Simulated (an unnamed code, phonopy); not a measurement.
# K: free energy at 0 K against volume, fitted and tested on a withheld row

The database entry behind the starting cell lists a temperature near 5 K, so it need not match the best structure at ambient conditions.

System: K, 1 K in the cell, space group Im-3m. From the study “K (Im-3m): thermal expansion from first principles”.

Method: DFT PBEsol, scalar-relativistic, plane waves, PAW (unnamed code). C_P at room temperature is 113 % of the classical 3R an atom; C_V is 102 %, and the rest is expansion work. In this metal the study includes the electrons' free energy, which adds a term that grows with temperature, so the heat capacities need not level off at 3R. The study on the 1×1×1 q-mesh stopped because modes went imaginary in one of its cells, a sign that the phase is near an instability or that the meshes are too coarse for it. The cutoff lies under the value recommended for these files.

The table, with one value held back:

| volume (Å³/atom) | free energy at 0 K (meV/atom) |
| --- | --- |
| 70.922 | 0.53 |
| 71.991 | 0.51 |
| 73.499 | 1.13 |
| 74.823 | ? |
| 76.17 | 3.69 |
| 77.541 | 5.70 |

**Question.** Fit the rows given and predict the free energy at 0 K at volume = 74.823 Å³/atom.

**Law.** Energy against volume follows the Birch–Murnaghan form, which is a polynomial in the Eulerian strain: second order (which fixes B′ at 4), a parabola in t = (V/74.823)^(−2/3) − 1. In symbols, E = c0 + c1 t + c2 t², with free energy at 0 K in meV/atom.

**Fit.** Least squares on 5 rows gives c0 = 2.1685, c1 = -108.848 and c2 = 1751.83.

| volume (Å³/atom) | t | computed | fit | computed − fit |
| --- | --- | --- | --- | --- |
| 70.922 | 0.036341 | 0.53 | 0.526 | 0.004 |
| 71.991 | 0.026056 | 0.51 | 0.522 | -0.012 |
| 73.499 | 0.011973 | 1.13 | 1.116 | 0.014 |
| 76.17 | -0.011824 | 3.69 | 3.701 | -0.011 |
| 77.541 | -0.023507 | 5.70 | 5.695 | 0.005 |

The slope vanishes at t = 0.03107, so the minimum lies at V = 74.823 × (1 + t)^(−3/2) = 71.47 Å³/atom. There B = V d²E/dV² = (4/9)(1 + t)² (d²E/dt²) / V = 3.71 GPa.

**Prediction.** At volume = 74.823 Å³/atom, t = 0, so the law predicts 2.168 meV/atom. The computed value is 2.15 meV/atom, 0.018 below the prediction. The row lies between fitted rows, so this is an interpolation. The miss is 1.9 times the rms residual of the fit, 0.010.

Measured cost of this study's runs, whether or not they are used above (unnamed code, PBEsol, K, 1 atom), all on 4 threads of Arm Neoverse V1, shared host:

| run | k-mesh | cutoff | q-mesh | runs | wall time |
| --- | --- | --- | --- | --- | --- |
| SCF | 6×6×6 | 420 eV | – | 1 | 0.37 s |
| cell relaxation | 12×12×12 | 420 eV | – | 2 | 1.8 to 3.3 s each |
| DFPT phonons and thermal expansion | 8×8×8 | 487.2 eV | 4×4×4 | 1 | 7 min |
| cell relaxation | 12×12×12 | 320 eV | – | 1 | 1.3 s |
| DFPT phonons and thermal expansion | 12×12×12 | 320 eV | 4×4×4 | 1 | 11 min |

[Hosts, paths, dates, database ids (printed as entryN), source tags and the programs' standing remarks are cut or masked in the printed files.]

[A step with changed settings may run another functional than the one named; its input shows which.]
